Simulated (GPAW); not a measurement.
## Near-edge structure at the Ge K edge of CaGeO3 (Pm-3m)

What does one-electron theory with a core hole give for the Ge K edge of CaGeO3 (Pm-3m)?

Main program and level: GPAW 26.7.0; X-ray absorption from dipole matrix elements to empty bands, plane-wave PAW LDA.

## 1. Set-up

The structure is cubic, space group Pm-3m (No. 221). The conventional cell has a = 3.783 Å, b = 3.783 Å, c = 3.783 Å, α = 90.00°, β = 90.00°, γ = 90.00°. Nearest to Ge lie 6 O at 1.89 Å. Nearest to Ca lie 12 O at 2.68 Å. Nearest to O lie 2 Ge at 1.89 Å and 4 Ca at 2.68 Å. Farther neighbours and most contacts between anions are not listed.

As a file:

```cif
data_structure
_symmetry_space_group_name_H-M 'Pm-3m'
_symmetry_Int_Tables_number 221
_cell_length_a 3.7832
_cell_length_b 3.7832
_cell_length_c 3.7832
_cell_angle_alpha 90.000
_cell_angle_beta 90.000
_cell_angle_gamma 90.000
_cell_volume 54.15
loop_
_atom_site_label
_atom_site_type_symbol
_atom_site_symmetry_multiplicity
_atom_site_Wyckoff_symbol
_atom_site_fract_x
_atom_site_fract_y
_atom_site_fract_z
_atom_site_occupancy
Ge1 Ge 1 b 0.50000 0.50000 0.50000 1
Ca1 Ca 1 a 0.00000 0.00000 0.00000 1
O1 O 3 c 0.00000 0.50000 0.50000 1
```

## 2. The field without a hole

The ground state comes first: it tells whether the system has a gap, which decides how the excited electron is treated.

Input file scf.py:

```python
import numpy as np
from ase import Atoms
from ase.parallel import parprint, paropen
from gpaw import GPAW, PW, FermiDirac, Mixer, MixerDif, setup_paths
from gpaw.test import gen
setup_paths.insert(0, '.')
gen('Ge', name='nch1s', xcname='LDA', corehole=(1, 0, 0), write_xml=True)
from gpaw.mpi import world
world.barrier()

atoms = Atoms('GeCaO3',
    cell=[[3.783237, 0, 0],
     [0, 3.783237, 0],
     [0, 0, 3.783237]],
    scaled_positions=[[0.5, 0.5, 0.5],
     [0, 0, 0],
     [0, 0.5, 0.5],
     [0.5, 0, 0.5],
     [0.5, 0.5, 0]],
    pbc=True)
atoms.calc = calc = GPAW(legacy_gpaw=True, mode=PW(500), xc='LDA', setups={0: 'nch1s'},
    kpts={'size': (7, 7, 7), 'gamma': True}, occupations=FermiDirac(0.05),
    charge=0, mixer=Mixer(0.1, 5, 50), maxiter=150,
    convergence={'density': 0.0001}, txt='scf.txt')
energy = atoms.get_potential_energy() + calc.get_reference_energy()
ef = calc.get_fermi_level()
out = dict(energy=energy, fermi=ef, forces=atoms.get_forces().tolist())
parprint(f'all-electron energy {energy:.4f} eV, Fermi level {ef:.4f} eV')
ev = np.array([[calc.get_eigenvalues(k, s) for k in range(len(calc.get_ibz_k_points()))] for s in range(calc.get_number_of_spins())])
out['homo'], out['lumo'], out['counts'] = ev[ev < ef].max(), ev[ev > ef].min(), sorted(set((ev < ef).sum((0, 2)).tolist()))
out['filled'] = (ev[:, 0] < ef).sum(1).tolist()
import json
with paropen('out.json', 'w') as f:
    json.dump(out, f)
```

Run with:

```bash
> OMP_NUM_THREADS=1 mpirun -n 4 gpaw python scf.py
```

Numbers of over 12 decimals in the logs are rounded to 6 here.

The log of the run:

```text
Input parameters:
  convergence: {density: 0.0001}
  kpts: {gamma: True,
         size: (7, 7, 7)}
  maxiter: 150
  mixer: {backend: pulay,
          beta: 0.1,
          method: separate,
          nmaxold: 5,
          weight: 50}
  mode: {ecut: 500.0,
         name: pw}
  occupations: {fixmagmom: False,
                name: fermi-dirac,
                width: 0.05}
  setups: {0: nch1s}

Initialize ...

[... PAW data sets ...]

Reference energy: -81567.954776  # eV

Spin-paired calculation

[... convergence settings ...]
Symmetries present (total): 48
  [... symmetry matrices ...]

343 k-points: 7 x 7 x 7 Monkhorst-Pack grid
20 k-points in the irreducible part of the Brillouin zone
       k-points in crystal coordinates                weights
   0:     0.00000000    0.00000000    0.00000000          1/343
   1:     0.14285714    0.00000000    0.00000000          6/343
   2:     0.14285714    0.14285714    0.00000000         12/343
   3:     0.14285714    0.14285714    0.14285714          8/343
   4:     0.28571429    0.00000000    0.00000000          6/343
   5:     0.28571429    0.14285714    0.00000000         24/343
   6:     0.28571429    0.14285714    0.14285714         24/343
   7:     0.28571429    0.28571429    0.00000000         12/343
   8:     0.28571429    0.28571429    0.14285714         24/343
   9:     0.28571429    0.28571429    0.28571429          8/343
          ...
  19:     0.42857143    0.42857143    0.42857143          8/343

Wave functions: Plane wave expansion
  Cutoff energy: 500.000 eV
  Number of coefficients (min, max): 1357, 1388
  Pulay-stress correction: 0.000000 eV/Ang^3 (de/decut=0.000000)
  Using FFTW library
  Wavefunction extrapolation:
    Improved wavefunction reuse through dual PAW basis

Occupation numbers: Fermi-Dirac:
  width: 0.0500  # eV

Eigensolver
   Davidson(niter=2)

Densities:
  Coarse grid: 20*20*20 grid
  Fine grid: 40*40*40 grid
  Total Charge: 0.000000

Density mixing:
  Method: separate
  Backend: pulay
  Linear mixing parameter: 0.1
  old densities: 5
  Width of damping distribution: 1.1
  Damping of long wavelength oscillations: 50

[... Hamiltonian set-up ...]
Number of atoms: 5
Number of atomic orbitals: 21
Number of bands in calculation: 21
Number of valence electrons: 32
Bands to converge: occupied

... initialized

Initializing position-dependent things.

Density initialized from atomic densities
Creating initial wave functions:
  21 bands from LCAO basis set

Positions:
   0 Ge     1.891619    1.891619    1.891619    ( 0.0000,  0.0000,  0.0000)
   1 Ca     0.000000    0.000000    0.000000    ( 0.0000,  0.0000,  0.0000)
   2 O      0.000000    1.891619    1.891619    ( 0.0000,  0.0000,  0.0000)
   3 O      1.891619    0.000000    1.891619    ( 0.0000,  0.0000,  0.0000)
   4 O      1.891619    1.891619    0.000000    ( 0.0000,  0.0000,  0.0000)

Unit cell:
           periodic     x           y           z      points  spacing
  1. axis:    yes    3.783237    0.000000    0.000000    20     0.1892
  2. axis:    yes    0.000000    3.783237    0.000000    20     0.1892
  3. axis:    yes    0.000000    0.000000    3.783237    20     0.1892

  Lengths:   3.783237   3.783237   3.783237
  Angles:   90.000000  90.000000  90.000000

Effective grid spacing dv^(1/3) = 0.1892

iter:   1   -38.985562
iter:   2   -37.418435   -0.70  -0.88
iter:   3   -35.817446   -0.75  -1.00
iter:   4   -35.982046   -1.03  -1.34
iter:   5   -35.713271   -1.58  -1.57
iter:   6   -35.710133   -3.48  -2.25
iter:   7   -35.711618c  -2.80  -2.38
iter:   8   -35.708607c  -4.39  -2.40
iter:   9   -35.705683c  -3.61  -2.50
iter:  10   -35.709681c  -3.59  -3.11
iter:  11   -35.710075c  -2.83  -2.47
iter:  12   -35.705722c  -3.73  -2.48
iter:  13   -35.705562c  -4.39  -3.13
iter:  14   -35.705577c  -5.91  -3.85
iter:  15   -35.705570c  -6.26  -3.85
iter:  16   -35.705566c  -6.94  -4.05c
iter:  17   -35.705566c  -8.02c -4.58c

Converged after 17 iterations.

Dipole moment: (-0.000000, -0.000000, -0.000000) |e|*Ang

Energy contributions relative to reference atoms: (reference = -81567.954776)

Kinetic:        +23.194664
Potential:      -16.859912
External:        +0.000000
XC:             -41.581882
Entropy (-ST):   -0.000589
Local:           -0.458142
SIC:             +0.000000
--------------------------
Free energy:    -35.705861
Extrapolated:   -35.705566

Showing only first 2 kpts
 Kpt  Band  Eigenvalues  Occupancy
  0    14      5.49962    2.00000
  0    15      5.49962    2.00000
  0    16      6.73410    0.46278
  0    17     12.27107    0.00000

  1    14      5.41530    2.00000
  1    15      5.41530    2.00000
  1    16      7.66955    0.00000
  1    17     11.53003    0.00000

Fermi level: 6.67407

Gap: 0.276 eV
Transition (v -> c):
  (s=0, k=19, n=15, [0.43, 0.43, 0.43]) -> (s=0, k=0, n=16, [0.00, 0.00, 0.00])
Direct/indirect transitions are different
Direct gap: 1.234 eV
Transition at: (s=0, k=0, n=15, [0.00, 0.00, 0.00])

Forces in eV/Ang:
  0 Ge   -0.00000   -0.00000    0.00000
  1 Ca    0.00000   -0.00000    0.00000
  2 O    -0.00000    0.00000    0.00000
  3 O     0.00000    0.00000    0.00000
  4 O     0.00000    0.00000    0.00000
Scalar-relativistic atomic LDA calculation for Ge (Germanium, Z=32)
Core hole in 1s state (1s occupation: 2.0)
600 radial gridpoints.
|------------------------------------------------|
|------------------------------------------------|
[... the atom generator's iteration count ...]

Energy contributions:
-------------------------
Kinetic:    +2131.696277
XC:           -76.507741
Potential:  -4150.554705
-------------------------
Total:      -2095.366170

state      eigenvalue         ekin         rmax
-----------------------------------------------
1s^2.0 :  -401.842866   515.090131        0.031
2s^2.0 :   -50.305902    98.964053        0.176
2p^6.0 :   -44.029760    96.564637        0.141
3s^2.0 :    -6.161413    22.614711        0.543
3p^6.0 :    -4.240727    20.252387        0.543
3d^10.0:    -1.086330    14.971427        0.502
4s^2.0 :    -0.438785     2.517022        1.731
4p^2.0 :    -0.148734     1.354017        2.197
-----------------------------------------------
(units: Bohr and Hartree)

Generating PAW setup
Kinetic energy of the core from tauc = 2147.271331364656
Cutoffs:
rc(s)=1.900
rc(p)=1.900
rc(d)=1.900
rc(vbar)=1.710
rc(comp)=1.900
rc(nct)=1.900

Kinetic energy of the core states: 2123.954199
Charge: 0.0
Core electrons: 28.0
Valence electrons: 4.0
Pseudo-core charge: 2.362372
Shape function alpha=2.770
Pseudo-electron charge 6.607509
state    eigenvalue         norm
--------------------------------
4s(2) :    -0.438785     1.111852
*s    :     0.561215
4p(2) :    -0.148734     1.010717
*p    :     0.851266
*d    :     0.000000
--------------------------------

Diagonalizing with gridspacing h=0.050

state   all-electron     PAW
-------------------------------
4s:      -0.438785    -0.439067
4p:      -0.148734    -0.148919
*d:                    0.033272
*f:                    0.068661
-------------------------------
all-electron energy -81603.6603 eV, Fermi level 6.6741 eV
```

Wall time 4.6 s (4 MPI ranks of Arm Neoverse V2, shared host); peak memory 0.18 GiB.

The mesh shows a gap of only 0.28 eV, so the system is treated as a metal and the core electron is put at the Fermi level (neutral cell).

## 3. Spectrum without a core hole, Ge atom 1

Without a hole the spectrum is the empty density of states of the right symmetry on the absorber, weighted by matrix elements. It needs only the small cell and serves as the baseline. The data set with a hole of occupation 0 only carries the core orbital.

The absorber has 6 O at 1.89 Å (octahedral, site symmetry m-3m).

Input file xas.py:

```python
import numpy as np
from ase import Atoms
from ase.parallel import parprint, paropen
from gpaw import GPAW, PW, FermiDirac, Mixer, MixerDif, setup_paths
from gpaw.test import gen
setup_paths.insert(0, '.')
gen('Ge', name='nch1s', xcname='LDA', corehole=(1, 0, 0), write_xml=True)
from gpaw.mpi import world
world.barrier()

atoms = Atoms('GeCaO3',
    cell=[[3.783237, 0, 0],
     [0, 3.783237, 0],
     [0, 0, 3.783237]],
    scaled_positions=[[0.5, 0.5, 0.5],
     [0, 0, 0],
     [0, 0.5, 0.5],
     [0.5, 0, 0.5],
     [0.5, 0.5, 0]],
    pbc=True)
atoms.calc = calc = GPAW(legacy_gpaw=True, mode=PW(500), xc='LDA', setups={0: 'nch1s'},
    kpts={'size': (9, 9, 9), 'gamma': True}, occupations=FermiDirac(0.1),
    charge=0, mixer=Mixer(0.1, 5, 50), maxiter=150,
    convergence={'density': 0.0001}, txt='scf.txt')
energy = atoms.get_potential_energy() + calc.get_reference_energy()
ef = calc.get_fermi_level()
out = dict(energy=energy, fermi=ef, forces=atoms.get_forces().tolist())
parprint(f'all-electron energy {energy:.4f} eV, Fermi level {ef:.4f} eV')
ev = np.array([[calc.get_eigenvalues(k, s) for k in range(len(calc.get_ibz_k_points()))] for s in range(calc.get_number_of_spins())])
out['homo'], out['lumo'], out['counts'] = ev[ev < ef].max(), ev[ev > ef].min(), sorted(set((ev < ef).sum((0, 2)).tolist()))
out['filled'] = (ev[:, 0] < ef).sum(1).tolist()

from ase.units import Ha
from gpaw.xas import dipole_matrix_elements
nb = int(calc.get_number_of_electrons() / 2) + 36
top = nb
nscf = calc.fixed_density(kpts={'size': (7, 7, 7), 'gamma': True},
    convergence={'eigenstates': 1.0}, txt='nscf.txt')
nscf.diagonalize_full_hamiltonian(nbands=nb)
cell = atoms.cell.array
ops = [cell.T @ U.T @ np.linalg.inv(cell.T) for U in nscf.wfs.kd.symmetry.op_scc]
E = np.arange(-25, 34, 0.1)
fwhm = np.interp(E, [4, 25], [1.96, 3.5])
Y, X, zero, highest = 0, 0, 1e9, 1e9
for spin in range(nscf.get_number_of_spins()):
    wfs = nscf.wfs
    A = dipole_matrix_elements(wfs.setups[0])
    eps = np.zeros((wfs.kd.nibzkpts, nb))
    d = np.zeros((3, A.shape[1], wfs.kd.nibzkpts, nb), complex)
    for kpt in wfs.kpt_u:
        if kpt.s == spin and 0 in kpt.P_ani:
            eps[kpt.k] = kpt.eps_n * Ha
            d[:, :, kpt.k] = (kpt.weight * wfs.nspins / 2) ** 0.5 * np.inner(A, kpt.P_ani[0])
    world.sum(eps)
    world.sum(d)
    T = np.einsum('amkn,bmkn->abkn', d, d.conj()).real
    T = sum(np.einsum('ai,ijkn,bj->abkn', R, T, R) for R in ops) / len(ops)
    empty = eps > ef
    zero, highest = min(zero, eps[empty].min()), min(highest, eps[:, top - 1].min())
    lines = [(eps, T, empty)] if spin == 0 else lines + [(eps, T, empty)]
for eps, T, empty in lines:
    f = np.einsum('aakn->akn', T).reshape(3, -1)
    x = eps.ravel() - zero
    w = np.interp(x, E, fwhm) / 2.35482
    g = np.exp(-0.5 * ((E[:, None] - x) / w) ** 2) / (w * (2 * np.pi) ** 0.5)
    Y = Y + (f * empty.ravel()) @ g.T
    X = X + (f * ~empty.ravel()) @ g.T
out.update(E=E.round(2).tolist(), xas=Y.tolist(), xes=X.tolist(), zero=zero, valid=highest - zero, nk=len(eps), nb=nb)
for i in range(0, len(E), 10):
    parprint(f'{E[i]:7.2f}', *(f'{v:10.3e}' for v in Y[:, i]))
import json
with paropen('out.json', 'w') as f:
    json.dump(out, f)
```

Run with:

```bash
> OMP_NUM_THREADS=1 mpirun -n 4 gpaw python xas.py
```

The log of the run:

```text
Input parameters:
  convergence: {density: 0.0001}
  kpts: {gamma: True,
         size: (9, 9, 9)}
  maxiter: 150
  mixer: {backend: pulay,
          beta: 0.1,
          method: separate,
          nmaxold: 5,
          weight: 50}
  mode: {ecut: 500.0,
         name: pw}
  occupations: {fixmagmom: False,
                name: fermi-dirac,
                width: 0.1}
  setups: {0: nch1s}

Initialize ...

[...]
*p    :     0.851266
*d    :     0.000000
--------------------------------

Diagonalizing with gridspacing h=0.050

state   all-electron     PAW
-------------------------------
4s:      -0.438785    -0.439067
4p:      -0.148734    -0.148919
*d:                    0.033272
*f:                    0.068661
-------------------------------
all-electron energy -81603.6555 eV, Fermi level 6.9027 eV
[...]
32.00  4.783e-08  4.783e-08  4.783e-08
  33.00  4.932e-08  4.932e-08  4.932e-08
[key lines of the parts left out:]
Converged after 20 iterations.
Dipole moment: (-0.000000, -0.000000, -0.000000) |e|*Ang
Free energy:    -35.701636
Fermi level: 6.90272
```

Wall time 33 s (4 MPI ranks); peak memory 0.42 GiB.

The Ge K spectrum, Ge atom 1, no core hole (energy from the lowest empty level; intensity scaled to a mean of 1 over the first 20 eV):

| E (eV) | intensity |
| --- | --- |
| -2.0 | 0.00 |
| -1.5 | 0.00 |
| -1.0 | 0.00 |
| -0.5 | 0.01 |
| 0.0 | 0.02 |
| 0.5 | 0.04 |
| 1.0 | 0.06 |
| 1.5 | 0.09 |
| 2.0 | 0.13 |
| 2.5 | 0.18 |
| 3.0 | 0.24 |
| 3.5 | 0.32 |
| 4.0 | 0.40 |
| 4.5 | 0.45 |
| 5.0 | 0.44 |
| 5.5 | 0.40 |
| 6.0 | 0.39 |
| 6.5 | 0.53 |
| 7.0 | 0.85 |
| 7.5 | 1.35 |
| 8.0 | 1.86 |
| 8.5 | 2.23 |
| 9.0 | 2.42 |
| 9.5 | 2.53 |
| 10.0 | 2.64 |
| 10.5 | 2.71 |
| 11.0 | 2.69 |
| 11.5 | 2.52 |
| 12.0 | 2.22 |
| 12.5 | 1.82 |
| 13.0 | 1.38 |
| 13.5 | 0.99 |
| 14.0 | 0.67 |
| 14.5 | 0.47 |
| 15.0 | 0.37 |
| 15.5 | 0.35 |
| 16.0 | 0.40 |
| 16.5 | 0.51 |
| 17.0 | 0.64 |
| 17.5 | 0.77 |
| 18.0 | 0.85 |
| 18.5 | 0.87 |
| 19.0 | 0.84 |
| 19.5 | 0.77 |
| 20.0 | 0.68 |
| 20.5 | 0.61 |
| 21.0 | 0.57 |
| 21.5 | 0.56 |
| 22.0 | 0.59 |
| 22.5 | 0.66 |
| 23.0 | 0.74 |
| 23.5 | 0.81 |
| 24.0 | 0.85 |
| 24.5 | 0.86 |
| 25.0 | 0.84 |
| 25.5 | 0.79 |
| 26.0 | 0.74 |
| 26.5 | 0.68 |
| 27.0 | 0.64 |
| 27.5 | 0.60 |
| 28.0 | 0.57 |
| 28.5 | 0.53 |
| 29.0 | 0.49 |
| 29.5 | 0.45 |
| 30.0 | 0.41 |
| 30.5 | 0.36 |
| 31.0 | 0.32 |
| 31.5 | 0.29 |

Main maxima below 30 eV (height): 4.6 eV (0.46), 10.6 eV (2.71), 18.4 eV (0.87) and 24.4 eV (0.86). A K edge sees empty p states on the absorber.

The same matrix elements for filled bands give the Ge K emission of Ge atom 1 (ground-state approximation; energy from the lowest empty level, largest value 1):

| E (eV) | emission |
| --- | --- |
| -24.00 | 0.00 |
| -23.25 | 0.00 |
| -22.50 | 0.00 |
| -21.75 | 0.01 |
| -21.00 | 0.02 |
| -20.25 | 0.04 |
| -19.50 | 0.11 |
| -18.75 | 0.24 |
| -18.00 | 0.30 |
| -17.25 | 0.19 |
| -16.50 | 0.06 |
| -15.75 | 0.01 |
| -15.00 | 0.00 |
| -14.25 | 0.00 |
| -13.50 | 0.00 |
| -12.75 | 0.01 |
| -12.00 | 0.03 |
| -11.25 | 0.07 |
| -10.50 | 0.14 |
| -9.75 | 0.22 |
| -9.00 | 0.33 |
| -8.25 | 0.56 |
| -7.50 | 0.87 |
| -6.75 | 1.00 |
| -6.00 | 0.83 |
| -5.25 | 0.57 |
| -4.50 | 0.39 |
| -3.75 | 0.26 |
| -3.00 | 0.18 |
| -2.25 | 0.12 |
| -1.50 | 0.06 |
| -0.75 | 0.02 |
| 0.00 | 0.00 |
| 0.75 | 0.00 |
| 1.50 | 0.00 |
| 2.25 | 0.00 |
| 3.00 | 0.00 |

Emission maxima: -18.2 eV (0.30) and -6.8 eV (1.00).

## 4. Reference energy of the supercell

The photon energy needs a difference of total energies, so the cell and mesh of the coming hole run are first run without a hole.

Edit scf.py of step 2 so:

```diff
@@ -10,7 +10,10 @@
 
-atoms = Atoms('GeCaO3',
-    cell=[[3.783237, 0, 0],
-     [0, 3.783237, 0],
-     [0, 0, 3.783237]],
-    scaled_positions=[[0.5, 0.5, 0.5],
+atoms = Atoms('Ge4Ca4O12',
+    cell=[[3.783237, 3.783237, 3.783237],
+     [-3.783237, 3.783237, -3.783237],
+     [-3.783237, -3.783237, 3.783237]],
+    scaled_positions=[[0.5, 0, 0],
+     [0.5, 0.5, 0.5],
+     [0, 0, 0.5],
+     [0, 0.5, 0],
      [0, 0, 0],
@@ -18,6 +21,18 @@
      [0.5, 0, 0.5],
-     [0.5, 0.5, 0]],
+     [0.5, 0.5, 0],
+     [0.5, 0.25, 0.25],
+     [0.5, 0.75, 0.75],
+     [0, 0.25, 0.75],
+     [0, 0.75, 0.25],
+     [0.25, 0.75, 0],
+     [0.25, 0.25, 0.5],
+     [0.75, 0.75, 0.5],
+     [0.75, 0.25, 0],
+     [0.25, 0, 0.75],
+     [0.25, 0.5, 0.25],
+     [0.75, 0, 0.25],
+     [0.75, 0.5, 0.75]],
     pbc=True)
 atoms.calc = calc = GPAW(legacy_gpaw=True, mode=PW(500), xc='LDA', setups={0: 'nch1s'},
-    kpts={'size': (7, 7, 7), 'gamma': True}, occupations=FermiDirac(0.05),
+    kpts={'size': (5, 5, 5), 'gamma': True}, occupations=FermiDirac(0.1),
     charge=0, mixer=Mixer(0.1, 5, 50), maxiter=150,
```

Run with:

```bash
> OMP_NUM_THREADS=1 mpirun -n 4 gpaw python scf.py
```

The log of the run:

```text
Input parameters:
  convergence: {density: 0.0001}
  kpts: {gamma: True,
         size: (5, 5, 5)}
  maxiter: 150
  mixer: {backend: pulay,
          beta: 0.1,
          method: separate,
          nmaxold: 5,
          weight: 50}
  mode: {ecut: 500.0,
         name: pw}
  occupations: {fixmagmom: False,
                name: fermi-dirac,
                width: 0.1}
  setups: {0: nch1s}

Initialize ...

[...]
4s(2) :    -0.438785     1.111852
*s    :     0.561215
4p(2) :    -0.148734     1.010717
*p    :     0.851266
*d    :     0.000000
--------------------------------

Diagonalizing with gridspacing h=0.050

state   all-electron     PAW
-------------------------------
4s:      -0.438785    -0.439067
4p:      -0.148734    -0.148919
*d:                    0.033272
*f:                    0.068661
-------------------------------
all-electron energy -326414.6117 eV, Fermi level 6.8759 eV
[key lines of the parts left out:]
Converged after 19 iterations.
Dipole moment: (0.000000, 0.000000, 0.000000) |e|*Ang
Free energy:   -142.796966
Fermi level: 6.87588
```

It took 80 s on 4 MPI ranks; peak memory 0.36 GiB; 5.3 min of CPU time.

Reference energy: -326414.612 eV with the cores included.

[end of part 1 of 2]

[Banner, clock and machine lines of the logs are left out without a mark of their own.]

[Logs are printed without paths, hosts, clocks, repeated set-up lines and the standing remarks that a program may print on its own settings, such as how far it seeks lower states.]

[Hosts, paths, dates, database ids (printed as entryN), source tags and the programs' standing remarks are cut or masked in the printed files.]

[Lists of maxima count a maximum above −3 eV only where it reaches 4 % of the highest in the window and stands out from its surroundings by 2 % of it (1.5 % where it reaches 55 %); shoulders and weaker maxima are passed over, and of the rest the first, up to two pre-edge ones and the few strongest are named.]
